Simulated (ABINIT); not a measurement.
# LiF (P6_3mc): G0W0 in ABINIT against the bands in the screening

Wanted: the cheapest bands in the screening that holds the gap of LiF (P6_3mc).

Program: ABINIT 10.8.3. Level of theory: LDA and many-body steps on it, plane waves. Results are calculated unless marked as measured.

### Step 1. Starting point

The structure is hexagonal, space group P6_3mc (No. 186). Conventional cell: a = 3.061 Å, b = 3.061 Å, c = 4.807 Å, α = 90.00°, β = 90.00°, γ = 120.00°. Li has 4 F at 1.85 to 1.86 Å nearest. Nearest to F lie 4 Li at 1.85 to 1.86 Å. Farther neighbours and most contacts between anions are not listed.

The cell and positions are those that the Materials Project relaxed with its own functionals (PBE, PBE+U or r2SCAN), kept fixed. This is not the form that LiF usually takes at ambient conditions.

### Step 2. Screening, 3×3×2 mesh, 18 bands, screening to 106.1 eV

This step: ABINIT 10.8.3; RPA screening on LDA, plane waves, norm-conserving pseudopotentials.

The RPA dielectric matrix is built and inverted for each q.

run.abi

```
acell 3*1.0 Angstrom
rprim 
  3.060939817494 -0.000000000024 0.000000000000
  -1.530469908727 2.650851641417 0.000000000000
  0.000000000000 0.000000000000 4.807324570000
ntypat 2
znucl 3 9
natom 4
typat 1 1 2 2
xred 
  0.333333333333 0.666666666667 0.381154260000
  0.666666666667 0.333333333333 0.881154260000
  0.333333333333 0.666666666667 0.993843740000
  0.666666666667 0.333333333333 0.493843740000
pp_dirpath "pseudos"
pseudos "Li.upf, F.upf"
ecut 36
ngkpt 3 3 2
nshiftk 1
shiftk 0 0 0
kptopt 1
chksymbreak 0
istwfk *1
occopt 1
irdwfk 1
optdriver 3
nband 18
ecuteps 3.9
inclvkb 2
awtr 1
symchi 1
indata_prefix "in"
outdata_prefix "out"
tmpdata_prefix "tmp"
```

Started as:

```
OMP_NUM_THREADS=1 mpirun -n 4 abinit run.abi > log
```

The program printed:

```text
.Version 10.8.3 of ABINIT. v10.8.2 released Aug 2026.

 Symmetries : space group P6_3 m c (#186); Bravais hP (primitive hexag.)
[... echo of the input left out ...]
== DATASET  1 ==================================================================
-   mpi_nproc: 4, omp_nthreads: 1 (-1 if OMP is not activated)

--- !DatasetInfo
iteration_state: {dtset: 1, }
dimensions: {natom: 4, nkpt: 6, mband: 18, nsppol: 1, nspinor: 1, nspden: 1, mpw: 2730, }
cutoff_energies: {ecut:  36.0, pawecutdg:  -1.0, }
electrons: {nelect:   2.00000000E+01, charge:   0.00000000E+00, occopt:   1.00000000E+00, tsmear:   1.00000000E-02, }

 SCREENING: Calculation of the susceptibility and dielectric matrices

 Based on a program developped by R.W. Godby, V. Olevano, G. Onida, and L. Reining.
 Incorporated in ABINIT by V. Olevano, G.-M. Rignanese, and M. Torrent.
.Using double precision arithmetic ; gwpc =  8

[... cell and pseudopotentials left out ...]
--------------------------------------------------------------------------------

 ==== K-mesh for the wavefunctions ====
 Number of points in the irreducible wedge :     6
[... list of points left out ...]
 Together with 12 symmetry operations and time-reversal symmetry
 yields    18 points in the full Brillouin Zone.

 ==== Q-mesh for the screening function ====
 Number of points in the irreducible wedge :     6
[... list of points left out ...]
 Together with 12 symmetry operations and time-reversal symmetry
 yields    18 points in the full Brillouin Zone.

 setmesh: FFT mesh size selected  =    18x   18x   36
          total number of points  =        11664

 vcoul_init : cutoff-mode = AUXILIARY_FUNCTION
 q-points for optical limit:   1
     1)      0.000010    0.000020    0.000030

- screening: taking advantage of time-reversal symmetry
- Maximum band index for partially occupied states nbvw = 10
- Remaining bands to be divided among processors   nbcw = 8
- Number of bands treated by each node ~2

 Number of electrons calculated from density =   20.0000; Expected =   20.0000
 average of density, n =  0.075978
 r_s =    1.4647
 omega_plasma =   26.5889 [eV]

 calculating chi0 at frequencies [eV] :
  1    0.000000E+00    0.000000E+00
  2    0.000000E+00    2.658891E+01

--------------------------------------------------------------------------------
  q-point number  1        q = ( 0.000000, 0.000000, 0.000000) [r.l.u.]
--------------------------------------------------------------------------------
[... chi0 elements left out ...]
 For q-point:  0.000010 0.000020 0.000030
  dielectric constant =   1.7284
  dielectric constant without local fields =   1.7616

  Average fulfillment of the sum rule on Im[epsilon] for q-point    1 :     12.10  [%]
[... wings left out ...]
  q-point number  2        q = ( 0.333333, 0.000000, 0.000000) [r.l.u.]
--------------------------------------------------------------------------------
[... chi0 elements left out ...]
  Average fulfillment of the sum rule on Im[epsilon] for q-point    2 :     17.64  [%]

 [... 4 further q-points ...]
```

It took 2 s on 4 MPI ranks of Arm Neoverse V2, shared host; peak memory 0.1 GiB; 7.7 s of CPU time.

Numbers from this step:

| Quantity | Value |
| --- | --- |
| ε∞ with local fields, on this mesh, along the program's q direction | 1.728 |
| the same without local fields | 1.762 |
| plasma frequency | 26.59 eV |
| plane waves in the screening matrix | 99 |

Local fields lower ε∞ by 2 %. On a Γ-centred mesh this coarse the value itself is usually too large, while a short band sum pulls it down.

### Step 3. 18 bands

The self-energy is evaluated for the states that the input lists, and the levels follow from it, in one-shot runs by the linearised quasiparticle equation.

This step: G0W0 on LDA, plane waves, norm-conserving pseudopotentials.

run.abi: that of step 2 with these lines changed.

```diff
@@ -25,8 +25,15 @@
 irdwfk 1
-optdriver 3
-nband 18
+optdriver 4
+nband 26
+gwcalctyp 0
+ecutsigx 36
+symsigma 1
+nkptgw 1
+kptgw 
+  0.0000000000 0.0000000000 0.0000000000
+bdgw 
+  8 12
 ecuteps 3.9
-inclvkb 2
-awtr 1
-symchi 1
+irdscr 1
+ppmodel 1
 indata_prefix "in"
```

The program printed:

```text
.Version 10.8.3 of ABINIT. v10.8.2 released Aug 2026.

 Symmetries : space group P6_3 m c (#186); Bravais hP (primitive hexag.)
[... echo of the input left out ...]
== DATASET  1 ==================================================================
-   mpi_nproc: 4, omp_nthreads: 1 (-1 if OMP is not activated)

--- !DatasetInfo
iteration_state: {dtset: 1, }
dimensions: {natom: 4, nkpt: 6, mband: 26, nsppol: 1, nspinor: 1, nspden: 1, mpw: 2730, }
cutoff_energies: {ecut:  36.0, pawecutdg:  -1.0, }
electrons: {nelect:   2.00000000E+01, charge:   0.00000000E+00, occopt:   1.00000000E+00, tsmear:   1.00000000E-02, }

 SIGMA: Calculation of the GW corrections

 Based on a program developped by R.W. Godby, V. Olevano, G. Onida, and L. Reining.
 Incorporated in ABINIT by V. Olevano, G.-M. Rignanese, and M. Torrent.
.Using double precision arithmetic ; gwpc =  8

[... cell and pseudopotentials left out ...]
--------------------------------------------------------------------------------

 ==== K-mesh for the wavefunctions ====
 Number of points in the irreducible wedge :     6
[... list of points left out ...]
 Together with 12 symmetry operations and time-reversal symmetry
 yields    18 points in the full Brillouin Zone.

 ==== Q-mesh for screening function ====
 Number of points in the irreducible wedge :     6
[... list of points left out ...]
 Together with 12 symmetry operations and time-reversal symmetry
 yields    18 points in the full Brillouin Zone.

 vcoul_init : cutoff-mode = AUXILIARY_FUNCTION
 q-points for optical limit:   1
     1)      0.000010    0.000020    0.000030
 setmesh: FFT mesh size selected  =    27x   27x   50
          total number of points  =        36450

 Number of electrons calculated from density =   20.0000; Expected =   20.0000
 average of density, n =  0.075978
 r_s =    1.4647
 omega_plasma =   26.5889 [eV]

 === KS Band Gaps ===
  >>>> For spin  1
   Minimum direct gap =   7.6288 [eV], located at k-point      :   0.0000  0.0000  0.0000
   Fundamental gap    =   7.6288 [eV], Top of valence bands at :   0.0000  0.0000  0.0000
                                       Bottom of conduction at :   0.0000  0.0000  0.0000
 SIGMA fundamental parameters:
 PLASMON POLE MODEL  1
 number of plane-waves for SigmaX                 2719
 number of plane-waves for SigmaC and W             99
 number of plane-waves for wavefunctions          2719
 number of bands                                    26
 number of independent spin polarizations            1
 number of spinorial components                      1
 number of k-points in IBZ                           6
 number of q-points in IBZ                           6
 number of symmetry operations                      12
 number of k-points in BZ                           18
 number of q-points in BZ                           18
 number of frequencies for dSigma/dE                 9
 frequency step for dSigma/dE [eV]                0.25
 number of omega for Sigma on real axis              0
 max omega for Sigma on real axis  [eV]           0.00
 zcut for avoiding poles [eV]                     0.10

 EPSILON^-1 parameters (SCR file):
 dimension of the eps^-1 matrix on file             99
 dimension of the eps^-1 matrix used                99
 number of plane-waves for wavefunctions          2719
 number of bands                                    18
 number of q-points in IBZ                           6
 number of frequencies                               2
 number of real frequencies                          1
 number of imag frequencies                          1

 matrix elements of self-energy operator (all in [eV])

 Perturbative Calculation

--- !SelfEnergy_ee
iteration_state: {dtset: 1, }
kpoint     : [   0.000,    0.000,    0.000, ]
spin       : 1
KS_gap     :    7.629
QP_gap     :   12.943
Delta_QP_KS:    5.314
data: !SigmaeeData |
     Band     E0 <VxcDFT>   SigX SigC(E0)      Z dSigC/dE  Sig(E)    E-E0       E
        8  -2.904 -22.386 -30.091   4.493   0.816  -0.226 -25.007  -2.621  -5.525
        9  -2.904 -22.386 -30.091   4.493   0.816  -0.226 -25.007  -2.621  -5.525
       10  -2.751 -22.530 -30.170   4.490   0.815  -0.226 -25.098  -2.569  -5.320
       11   4.878  -9.847  -4.920  -1.882   0.901  -0.109  -7.102   2.745   7.623
       12   9.090 -12.247  -6.707  -1.803   0.883  -0.132  -8.946   3.300  12.390

== END DATASET(S) ==============================================================
================================================================================

 -outvars: echo values of variables after computation  --------
           etotal      0.0000000000E+00
            nband          26
             nkpt           6
          spgroup         186
 [... the other variables as echoed above ...]

 Calculation completed.
```

The job ended after 1.9 s (4 MPI ranks; peak memory 0.09 GiB; 7 s of CPU time).

This step gave:

```yaml
g0w0_gap_on_the_points_computed: 12.94 eV
starting_gap_on_the_mesh: 7.629 eV
k_of_the_valence_top: 0, 0, 0
k_of_the_conduction_bottom: 0, 0, 0
z_at_the_valence_top: 0.815
z_at_the_conduction_bottom: 0.901
least_direct_g0w0_gap_on_the_computed_points: 12.94 eV
```

The gap on the mesh goes from 7.63 eV to 12.94 eV, a correction of +5.31 eV.

### Step 4. Screening, 3×3×2 mesh, 26 bands, screening to 106.1 eV

This step: RPA screening on LDA, plane waves, norm-conserving pseudopotentials.

run.abi: that of step 3 with these lines changed.

```diff
@@ -25,15 +25,8 @@
 irdwfk 1
-optdriver 4
+optdriver 3
 nband 26
-gwcalctyp 0
-ecutsigx 36
-symsigma 1
-nkptgw 1
-kptgw 
-  0.0000000000 0.0000000000 0.0000000000
-bdgw 
-  8 12
 ecuteps 3.9
-irdscr 1
-ppmodel 1
+inclvkb 2
+awtr 1
+symchi 1
 indata_prefix "in"
```

The program printed:

```text
.Version 10.8.3 of ABINIT. v10.8.2 released Aug 2026.

 Symmetries : space group P6_3 m c (#186); Bravais hP (primitive hexag.)
[... echo of the input left out ...]
== DATASET  1 ==================================================================
-   mpi_nproc: 4, omp_nthreads: 1 (-1 if OMP is not activated)

--- !DatasetInfo
iteration_state: {dtset: 1, }
dimensions: {natom: 4, nkpt: 6, mband: 26, nsppol: 1, nspinor: 1, nspden: 1, mpw: 2730, }
cutoff_energies: {ecut:  36.0, pawecutdg:  -1.0, }
electrons: {nelect:   2.00000000E+01, charge:   0.00000000E+00, occopt:   1.00000000E+00, tsmear:   1.00000000E-02, }

 SCREENING: Calculation of the susceptibility and dielectric matrices

 Based on a program developped by R.W. Godby, V. Olevano, G. Onida, and L. Reining.
 Incorporated in ABINIT by V. Olevano, G.-M. Rignanese, and M. Torrent.
.Using double precision arithmetic ; gwpc =  8

[... cell and pseudopotentials left out ...]
--------------------------------------------------------------------------------

 ==== K-mesh for the wavefunctions ====
 Number of points in the irreducible wedge :     6
[... list of points left out ...]
 Together with 12 symmetry operations and time-reversal symmetry
 yields    18 points in the full Brillouin Zone.

 ==== Q-mesh for the screening function ====
 Number of points in the irreducible wedge :     6
[... list of points left out ...]
 Together with 12 symmetry operations and time-reversal symmetry
 yields    18 points in the full Brillouin Zone.

 setmesh: FFT mesh size selected  =    18x   18x   36
          total number of points  =        11664

 vcoul_init : cutoff-mode = AUXILIARY_FUNCTION
 q-points for optical limit:   1
     1)      0.000010    0.000020    0.000030

- screening: taking advantage of time-reversal symmetry
- Maximum band index for partially occupied states nbvw = 10
- Remaining bands to be divided among processors   nbcw = 16
- Number of bands treated by each node ~4

 Number of electrons calculated from density =   20.0000; Expected =   20.0000
 average of density, n =  0.075978
 r_s =    1.4647
 omega_plasma =   26.5889 [eV]

 calculating chi0 at frequencies [eV] :
  1    0.000000E+00    0.000000E+00
  2    0.000000E+00    2.658891E+01

--------------------------------------------------------------------------------
  q-point number  1        q = ( 0.000000, 0.000000, 0.000000) [r.l.u.]
--------------------------------------------------------------------------------
[... chi0 elements left out ...]
 For q-point:  0.000010 0.000020 0.000030
  dielectric constant =   1.8223
  dielectric constant without local fields =   1.8797

  Average fulfillment of the sum rule on Im[epsilon] for q-point    1 :     22.57  [%]
[... wings left out ...]
  q-point number  2        q = ( 0.333333, 0.000000, 0.000000) [r.l.u.]
--------------------------------------------------------------------------------
[... chi0 elements left out ...]
  Average fulfillment of the sum rule on Im[epsilon] for q-point    2 :     29.88  [%]

 [... 4 further q-points ...]
```

It took 2.3 s on 4 MPI ranks; peak memory 0.1 GiB; 8.8 s of CPU time.

This step gave:

| Quantity | Value |
| --- | --- |
| ε∞ with local fields, on this mesh, along the program's q direction | 1.822 |
| the same without local fields | 1.880 |
| plasma frequency | 26.59 eV |
| plane waves in the screening matrix | 99 |

(Continued in part 2 of 2.)

[Paths, hosts, dates, memory and timing lines, banners, echoed tables and standing remarks are left out of the program output.]

[Logs are printed without paths, hosts, clocks, repeated set-up lines and the standing remarks that a program may print on its own settings, such as how far it seeks lower states.]

[Runs of the session that timed out or met a known fault of the program may be left out.]

[Hosts, paths, dates, database ids (printed as entryN), source tags and the programs' standing remarks are cut or masked in the printed files.]

[G0W0 gaps are taken among the corrected bands and points alone; a level outside them can change the order at an edge.]

[Where the unnamed code stands beside ABINIT at settings called matched, ABINIT's density can come from a denser mesh and the files from another edition; pairs whose starting gaps differed by over 0.03 eV were left out, so agreement reads better than it is.]
